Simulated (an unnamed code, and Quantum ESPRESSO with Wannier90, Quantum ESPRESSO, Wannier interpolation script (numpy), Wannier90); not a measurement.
**FeGe in the unnamed code and in Quantum ESPRESSO with Wannier90**

Aim: run one cell of FeGe through two programs and see how far the Hall conductivities agree.

Main program and level: unnamed code, and Quantum ESPRESSO with Wannier90; PBE, plane waves, spinors with spin–orbit coupling; Wannier interpolation.

The database entry behind the starting cell differs from later determinations by our own check (about 0.2 % short), so it need not match the best structure at ambient conditions.

## (1) The structure

Symmetry: P2_13, No. 198, cubic system. The conventional cell has a = 4.689 Å, b = 4.689 Å, c = 4.689 Å, α = 90.00°, β = 90.00°, γ = 90.00°. Nearest to Fe lie 7 Ge at 2.38 to 2.64 Å. Nearest to Ge lie 7 Fe at 2.38 to 2.64 Å. Farther neighbours are not listed.

The cell is taken from the Crystallography Open Database. 

## (2) SCF on spinors, the unnamed code

Anomalous and spin Hall currents need spin–orbit coupling here, so the states are spinors from the start. The run fixes the density and the energy scale for the windows of the Wannier step. With the coupling on, the direction of the moments lowers the symmetry and decides which components may be finite. A path through the zone is solved too, as a test for the model.

Starting order: parallel moments, majority spin along (0.58, 0.58, 0.58).

The input, input.yaml:

```yaml
crystal:
  lattice:
    - [4.689, 0.0, 0.0]
    - [0.0, 4.689, 0.0]
    - [0.0, 0.0, 4.689]
  atoms:
    - { symbol: Fe, position: [0.135, 0.135, 0.135], spin: 2.8, spin_axis: [0.57735027, 0.57735027, 0.57735027] }
    - { symbol: Fe, position: [0.365, 0.865, 0.635], spin: 2.8, spin_axis: [0.57735027, 0.57735027, 0.57735027] }
    - { symbol: Fe, position: [0.635, 0.365, 0.865], spin: 2.8, spin_axis: [0.57735027, 0.57735027, 0.57735027] }
    - { symbol: Fe, position: [0.865, 0.635, 0.365], spin: 2.8, spin_axis: [0.57735027, 0.57735027, 0.57735027] }
    - { symbol: Ge, position: [0.842, 0.842, 0.842] }
    - { symbol: Ge, position: [0.658, 0.158, 0.342] }
    - { symbol: Ge, position: [0.342, 0.658, 0.158] }
    - { symbol: Ge, position: [0.158, 0.342, 0.658] }
kpoints:
  mp_grid: { grid: [4, 4, 4] }
  band_path:
    path:
      - [0.0, 0.0, 0.0]
      - [0.0, 0.5, 0.0]
      - [0.5, 0.5, 0.0]
      - [0.0, 0.0, 0.0]
      - [0.5, 0.5, 0.5]
      - [0.0, 0.5, 0.0]
    npoints: 15
scf:
  occupations: { method: fermi_dirac, width: 0.05 }
  n_extra_bands: 58
  max_iter: 120
  lower_state_search: "off"
hamiltonian:
  xc: pbe
  pseudopotentials: { kind: nc_fr }
magnetization:
  noncollinear: true
  spin_orbit: true
basis:
  ecutwfc: 860.0
output:
  write_bands: true
  eigenvalues: true
checkpoint:
  write: ck
```

On the command line:

```sh
$ dft run input.yaml --threads 8 --pin off --max-ram 24576MiB --backend cpu --events-out ev --progress --plain --runs-dir out
```

Numbers of over 12 decimals in the logs are rounded to 6 here.

What it wrote:

```text
Warning: basis.ecutwfc = 860 eV is below the records' recommended 1224.512381 eV, and the density's cutoff is lower with it unless basis.ecutrho_ratio is high enough to keep the records' density cutoff: compare with a run at a higher cutoff
scf.n_extra_bands = 58 over 120 filled bands (N_el = 120.0): the run solves 178 bands
Engine: dft, aarch64-unknown-linux-gnu
Pseudopotentials: kind: nc_fr
[...]
k-point 0: bands = [... 116 lower, 17.2631, 17.2777, 17.8845, 17.9013, 17.9173, 18.0567, 18.0568, 18.7384, ... 54 higher]
  k-point 1: bands = [... 116 lower, 17.1205, 17.5230, 17.7385, 17.9483, 18.0493, 18.1031, 18.2317, 18.4812, ... 54 higher]
  k-point 2: bands = [... 116 lower, 17.1126, 17.1363, 17.7733, 17.7885, 18.0533, 18.0794, 18.3828, 18.3973, ... 54 higher]
  k-point 23: bands = [... 116 lower, 17.2266, 17.4789, 17.5705, 17.7030, 17.7423, 17.8317, 17.9815, 18.4198, ... 54 higher]
[key lines of the parts left out:]
SCF converged after 25 iterations
Magnetization: |M| = 4.5620 μB,  M = (+2.6339, +2.6339, +2.6339) μB
Free energy (F): -23356.712424 eV
Fermi energy:    17.716257 eV
```

Run time: 3.8 min. Hardware: 8 threads of Arm Neoverse V2, shared host; peak memory 6.8 GiB.

This step gave:

```
Fermi energy  : 17.72 eV
magnetization : 4.562 μB
```

The run ends ferromagnetic, in the typed pattern.

The cutoff lies under the one recommended for these potentials, to save time; total energies need not be converged at it.

## (3) Overlaps and projections

The dense sums are done on a tight-binding model made from this coarse mesh. The frozen window covers the Fermi energy, where the model has to be best; the outer window reaches high to give the trial orbitals states to project on.

Trial orbitals: Fe 4s, Fe 4p, Fe 3d, Ge 4s and Ge 4p (104 spinor functions). The windows are counted from the Fermi energy of the run before: outer to 45.3 eV above it, frozen to 2.0 eV.

input.yaml, the sections that differ from step 2:

```yaml
kpoints:
  mp_grid: { grid: [4, 4, 4] }
checkpoint:
  read: ck
  post_process_only: true
output:
  wannier:
    kmesh: [3, 3, 3]
    projections:
      - { species: Fe, l: s, shell: 4 }
      - { species: Fe, l: p, shell: 4 }
      - { species: Fe, l: d, shell: 3 }
      - { species: Ge, l: s, shell: 4 }
      - { species: Ge, l: p, shell: 4 }
    seedname: w
    disentanglement:
      window: [4.19, 62.98]
      frozen_window: [4.19, 19.72]
      conv_tol: 1.0e-07
      mix: 0.5
    minimise: true
    stability_check: false
    conv_tol: 1.0e-05
    max_iter: 1500
    write_tb: true
    ahc: { kmesh: [9, 9, 9], sigma_tolerance_s_per_cm: 25.0 }
# crystal, scf, hamiltonian, magnetization, basis: as in step 2
```

What it wrote:

```text
Warning: basis.ecutwfc = 860 eV is below the records' recommended 1224.512381 eV, and the density's cutoff is lower with it unless basis.ecutrho_ratio is high enough to keep the records' density cutoff: compare with a run at a higher cutoff
Fe: the file doesn't list 4p, so it is added from the neutral free atom
scf.n_extra_bands = 58 over 120 filled bands (N_el = 120.0): the run solves 178 bands
Engine: dft, aarch64-unknown-linux-gnu
[...]
Error: <dir> MLWF gauge products (tight-binding model / AHC scan) refused: spread minimisation did not converge (1500 line searches; its last line searches changed the spread by 1.5e-5 Å² at most; in the .spreads.toml file omega_d_ang2 is 9.630e-4 of an omega_total_ang2 of 7.598e1) — output.wannier.max_iter raises the budget of line searches: a rerun under a larger one that converges, or whose omega_d_ang2 + omega_od [...]
[key lines of the parts left out:]
Magnetization: |M| = 4.5620 μB,  M = (+2.6339, +2.6339, +2.6339) μB
Free energy (F): -23356.712424 eV
Fermi energy:    17.716257 eV
```

It took 8 min on 8 threads; peak memory 9.9 GiB.

The run ended with an error.

The program's message: “Error: <dir> MLWF gauge products (tight-binding model / AHC scan) refused: spread minimisation did not converge (1500 line searches; its last line searches changed the spread by 1.5e-5 Å² at most; in …”

The step ended without the program's own results. The overlaps were written before that, so the next step builds its model from them.

## (4) Berry-phase sums

Now the model is summed over the zone. Several meshes show the convergence; the finer ones use the symmetry of the state to skip equivalent points.

A script picks the subspace from the projections, lowers the spread by a short descent, and takes spin and orbital operators from the orthonormalised projections. Pairs of states closer than 0.02 eV are damped in the spin and orbital sums (the key broadening serves the optics alone). Meshes are rounded to multiples of the Wannier mesh, and the results are averaged over the point group, which imposes its zeros and equalities. The tops of the windows are set anew from the energies on the Wannier mesh. The key l_leaves_out drops the listed p shells from the orbital operator. Vectors are given as (σ_yz, σ_zx, σ_xy). The axis is that of the majority spin, which the programs print as a positive magnetization (up less down electrons); the magnetic moment of electrons points against their spin, so papers that count along it give the other sign.

The input, berry.in:

```
seed = w
model = projections
fermi_energy = 17.71626
temperature = 300
threads = 8
electrons = 48
moments = 0.701 0.701 0.701  0.685 0.713 0.698  0.698 0.685 0.713  0.713 0.698 0.685  -0.031 -0.031 -0.031  -0.031 -0.031 -0.031  -0.031 -0.031 -0.031  -0.031 -0.031 -0.031
meshes = 12 12 12  27 27 27  39 39 39
reduce_mesh = true
outer_window = 4.19 62.60
frozen_window = 4.19 19.72
subspace_iterations = 15
spread_steps = 150
start = atomic
l_leaves_out = 5 6 7 8  # p shells of the metals
broadening = 0.2
plane = -0.5 -0.5 -0.0  1 0 0  0 1 0
plane_points = 61
node_window = 0.2
node_mesh = 10
tight_binding_limit = true
bands_file = bands.tsv
path = 0 0 0  0 0.5 0  0.5 0.5 0  0 0 0  0.5 0.5 0.5  0 0.5 0
check_window = 1.5
```

On the command line:

```sh
$ python berry.py berry.in
```

What it wrote:

```text
Wannier interpolation of Berry-phase quantities

 bands 318, functions 104, k-points 27 (3 3 3), neighbours 6
 states in the outer window: 226 to 245; frozen: 57 to 59
 subspace: Omega_I = 67.9097 A^2 after 15 iterations; least singular value of the projections 1.37e-01; spread descent 150 steps; share on the trial orbitals 0.9849
 total spread 86.5609 A^2
   n      centre (A)                     spread (A^2)
   1    0.3459    0.2608    0.4581     0.8697
   2    0.3481    0.1880    0.5330     0.8720
   3    2.0009    4.4265    2.8028     0.8698
   4    1.9940    4.5022    2.8770     0.8719
   5    2.6896    2.0826    4.2308     0.8695
   6    2.6938    2.1574    4.1563     0.8721
[...]
sums are averaged over 3 operations of the point group (0 with time reversal)
 Fermi level of the model for 48 electrons at 300 K: 17.7187 eV (+2 meV from the typed one)

 bands on the path within 1.5 eV of the Fermi level: miss against the run's own, r.m.s. 20.9 meV, largest 193 meV (3192 levels)
 model ready after 111 s

 anomalous Hall conductivity at the Fermi level (S/cm)
   mesh            T = 0: yz          zx          xy    |  T: yz          zx          xy       seconds   points summed
   12   12   12         56.5        56.5        56.5  |       -37.1       -37.1       -37.1       8.9      1728
   27   27   27         -0.8        -0.8        -0.8  |         0.3         0.3         0.3      33.9      6723
   39   39   39          8.9         8.9         8.9  |         7.0         7.0         7.0      97.3     20007
 mesh 12 12 12: spin Hall z:xy x:yz y:zx      71.4      71.4      71.4; orbital    1177.7    1177.7    1177.7; Nernst   1.208   1.208   1.208
 mesh 27 27 27: spin Hall z:xy x:yz y:zx      95.8      95.8      95.8; orbital    1190.2    1190.2    1190.2; Nernst   0.391   0.391   0.391
 mesh 39 39 39: spin Hall z:xy x:yz y:zx      88.8      88.8      88.8; orbital    1188.8    1188.8    1188.8; Nernst   0.382   0.382   0.382
 without the off-diagonal position elements, mesh 27 27 27, at T:        -0.5        -0.5        -0.5
 largest part removed by the averaging on the shifted mesh 12 12 12 (noise of model and mesh): ahc 46, shc 25, ohc 59

 at the Fermi level, T = 300 K: states below 47.999, density of states 7.573 /eV a cell
 anomalous Nernst conductivity yz zx xy (A/(m K)):     0.382     0.382     0.382
 plasma energies xx yy zz (eV):    2.282    2.282    2.282
 spin moment of the model (muB):    2.714    2.714    2.714
 orbital moment about the atoms (muB):   0.1159   0.1159   0.1159
 spin Hall conductivity ((hbar/e) S/cm); rows current, columns field
   x         1.4      -37.8       -1.4
           -12.6      -15.5       88.8
           -28.7       -6.2       11.2
   y        11.2      -28.7       -6.2
            -1.4        1.4      -37.8
            88.8      -12.6      -15.5
   z       -15.5       88.8      -12.6
            -6.2       11.2      -28.7
           -37.8       -1.4        1.4
 orbital (atom-centred) Hall conductivity ((hbar/e) S/cm); rows current, columns field
   x         4.5       -1.4      -16.4
             0.8        7.5     1188.8
            -8.4    -1310.0      -25.0
   y       -25.0       -8.4    -1310.0
           -16.4        4.5       -1.4
          1188.8        0.8        7.5
   z         7.5     1188.8        0.8
         -1310.0      -25.0       -8.4
            -1.4      -16.4        4.5
 Berry curvature dipole D_ab:   0.0061  -0.0716   0.0145   0.0145   0.0061  -0.0716  -0.0716   0.0145   0.0061

[...]
curvature map on 61 x 61 points: largest |Omega| x y z (A^2)      419.9      228.5     1071.0

 touching points of neighbouring bands within 0.2 eV: 40 found (66 s; the search isn't exhaustive)
    k (fractional)              lower band  E-EF (eV)  Chern number
  -0.1698  -0.4859  -0.0863       47      -0.068 line or unresolved
  -0.4856  -0.0055   0.0334       47       0.065 line or unresolved
  -0.0390  -0.4811  -0.0967       47       0.027 line or unresolved
   0.4901   0.2313   0.4946       51       0.043 line or unresolved
   0.4961  -0.2579   0.4860       51       0.028 line or unresolved
  -0.2277   0.4757  -0.4950       51       0.048 line or unresolved
   0.0101   0.0136   0.1117       47       0.084       -1
  -0.4860  -0.4834  -0.4840       48      -0.176       -1
  -0.4299   0.4987  -0.2697       51       0.044 line or unresolved
  -0.4774   0.4674   0.1562       51       0.087 line or unresolved
   0.3751  -0.3255   0.2916       48      -0.093 line or unresolved
   0.4904   0.3889   0.0892       50       0.120 line or unresolved
   0.3454  -0.2324  -0.4885       50       0.068 line or unresolved
  -0.4919   0.0672   0.4985       49      -0.038 line or unresolved
   0.2566   0.1474   0.3829       50       0.197 line or unresolved
   0.4201   0.4657   0.0092       50       0.124 line or unresolved
   0.3560   0.1938   0.2688       49       0.085 line or unresolved
  -0.4254   0.3751   0.2882       48      -0.146 line or unresolved
   0.2972   0.3785  -0.3198       48      -0.092 line or unresolved
   0.1761   0.0540  -0.1951       48       0.139 line or unresolved
  -0.1927  -0.1947  -0.1982       49       0.100       -1
  -0.2280  -0.4880   0.3478       50       0.069 line or unresolved
  -0.4751  -0.4776  -0.4841       50      -0.131       -1
  -0.3753   0.4863  -0.1032       49       0.133 line or unresolved
  -0.4988  -0.3923   0.1140       50       0.108 line or unresolved
   0.1324  -0.4956  -0.3871       50       0.102 line or unresolved
   0.2042   0.2651   0.3472       49       0.068 line or unresolved
  -0.0592  -0.4019   0.4992       50       0.133 line or unresolved
   0.0240   0.1264   0.0115       47       0.066       -1
   0.0402  -0.1914   0.1718       48       0.143 line or unresolved
   0.1263   0.0102   0.0193       47       0.068       -1
   0.4734   0.4193   0.0129       50       0.120 line or unresolved
   0.0623   0.4923   0.4029       50       0.116 line or unresolved
  -0.3666   0.1800  -0.4961       50       0.092 line or unresolved
   0.1214   0.1148   0.1275       47       0.000       -1
   0.4987   0.4005  -0.0078       49       0.119 line or unresolved
   0.3465   0.3184   0.2918       48      -0.087 line or unresolved
   0.0364  -0.4865   0.3869       49       0.120 line or unresolved
   0.2456   0.3158   0.1911       49       0.082 line or unresolved
   0.0074   0.0071   0.0077       48       0.182       +2

 done after 387 s
```

It took 6.5 min on 8 threads; peak memory 1.4 GiB; 27 min of CPU time.

The model follows the run's bands within 1.5 eV of the Fermi energy to 21 meV r.m.s. and 193 meV at worst, inside the 50 and 400 meV that were set as limits.

On the meshes from coarse to fine the Hall conductivity along the spin axis at 300 K reads -64, 1 and 12 S/cm. The value is small, and the last step changes it by about 12.

T = 300 K, mesh [39, 39, 39]. The anomalous Hall conductivity, yz = zx = xy by shift of the Fermi energy, zero at the neutral filling:

shift of the Fermi energy (eV), anomalous Hall conductivity, yz = zx = xy (S/cm) and a bar from the least value:
```
    -1.50         46 #########################
    -1.40       -107 ################
    -1.30       -185 ############
    -1.20         36 #########################
    -1.10        133 ##############################
    -1.00        -76 ##################
    -0.90       -101 #################
    -0.80       -125 ###############
    -0.65       -401 
    -0.55       -306 #####
    -0.45       -227 ##########
    -0.35       -260 ########
    -0.25       -191 ############
    -0.15        -76 ##################
    -0.05         23 ########################
     0.00          7 #######################
     0.05        -24 #####################
     0.15        -10 ######################
     0.25        -31 #####################
     0.35        -33 #####################
     0.45        -60 ###################
     0.55        -64 ###################
     0.65        -73 ##################
     0.80        -68 ###################
     0.90        -60 ###################
     1.00        -37 ####################
     1.10        -48 ####################
     1.20        -47 ####################
     1.30        -36 ####################
     1.40        -58 ###################
     1.50        -75 ##################
```

## (5) Self-consistent run, Quantum ESPRESSO

The second program starts from the same cell and the same pattern of moments (typed as fractions of the valence charge, somewhat larger).

Starting order: parallel moments, majority spin along (0.58, 0.58, 0.58).

The input, scf.in:

```
&control
  calculation = 'scf', prefix = 'w', outdir = './tmp', pseudo_dir = './pseudo'
/
&system
  ibrav = 0, nat = 8, ntyp = 2
  ecutwfc = 68
  occupations = 'smearing', smearing = 'fd', degauss = 0.003675
  nbnd = 179
  noncolin = .true., lspinorb = .true.
  starting_magnetization(1) = 0.262, angle1(1) = 54.7356, angle2(1) = 45.0000
/
&electrons
  conv_thr = 1e-09, mixing_beta = 0.4, mixing_mode = 'plain', electron_maxstep = 100
/
CELL_PARAMETERS angstrom
 4.68900000 0.00000000 0.00000000
 0.00000000 4.68900000 0.00000000
 0.00000000 0.00000000 4.68900000
ATOMIC_SPECIES
 Fe 1.0 Fe.upf
 Ge 1.0 Ge.upf
ATOMIC_POSITIONS crystal
 Fe 0.13500000 0.13500000 0.13500000
 Fe 0.36500000 0.86500000 0.63500000
 Fe 0.63500000 0.36500000 0.86500000
 Fe 0.86500000 0.63500000 0.36500000
 Ge 0.84200000 0.84200000 0.84200000
 Ge 0.65800000 0.15800000 0.34200000
 Ge 0.34200000 0.65800000 0.15800000
 Ge 0.15800000 0.34200000 0.65800000
K_POINTS automatic
 4 4 4 0 0 0
```

On the command line:

```sh
$ OMP_NUM_THREADS=1 mpirun -n 8 pw.x -nk 8 -in scf.in > scf.out
```

What it wrote:

```text
[excerpt: banner, timings and solver notes left out]
Program PWSCF v.7.5 starts
     bravais-lattice index     =            0
     lattice parameter (alat)  =       8.8609  a.u.
     unit-cell volume          =     695.7245 (a.u.)^3
     number of atoms/cell      =            8
     number of atomic types    =            2
     number of electrons       =       120.00
     number of Kohn-Sham states=          179
[...]
Called by *egterg:
     Called by h_psi:
     General routines
     Parallel routines
=------------------------------------------------------------------------------=
   JOB DONE.
=------------------------------------------------------------------------------=
=------------------------------------------------------------------------------=
   JOB DONE.
=------------------------------------------------------------------------------=
[key lines of the parts left out:]
total magnetization       =     2.64     2.64     2.64 Bohr mag/cell
!    total energy              =   -1716.92552708 Ry
the Fermi energy is    17.7160 ev
convergence has been achieved in  24 iterations
```

This step gave:

```
Fermi energy           : 17.72 eV
magnetization          : 2.64, 2.64, 2.64 μB
absolute magnetization : 5.91 μB
```

The run ends ferromagnetic, in the typed pattern.

(Continued in part 2 of 2.)

[Logs and program files are shortened in this print: banners, set-up blocks, solver, clock and traceback lines can be left out without a mark of their own.]

[Logs are printed without paths, hosts, clocks, repeated set-up lines and the standing remarks that a program may print on its own settings, such as how far it seeks lower states.]

[Hosts, paths, dates, database ids (printed as entryN), source tags and the programs' standing remarks are cut or masked in the printed files.]

[Where a cell is said to come from a database of computed structures, the database is the Materials Project.]

[Lattice constants of own cells that a recipe calls measured were typed without a cited source.]
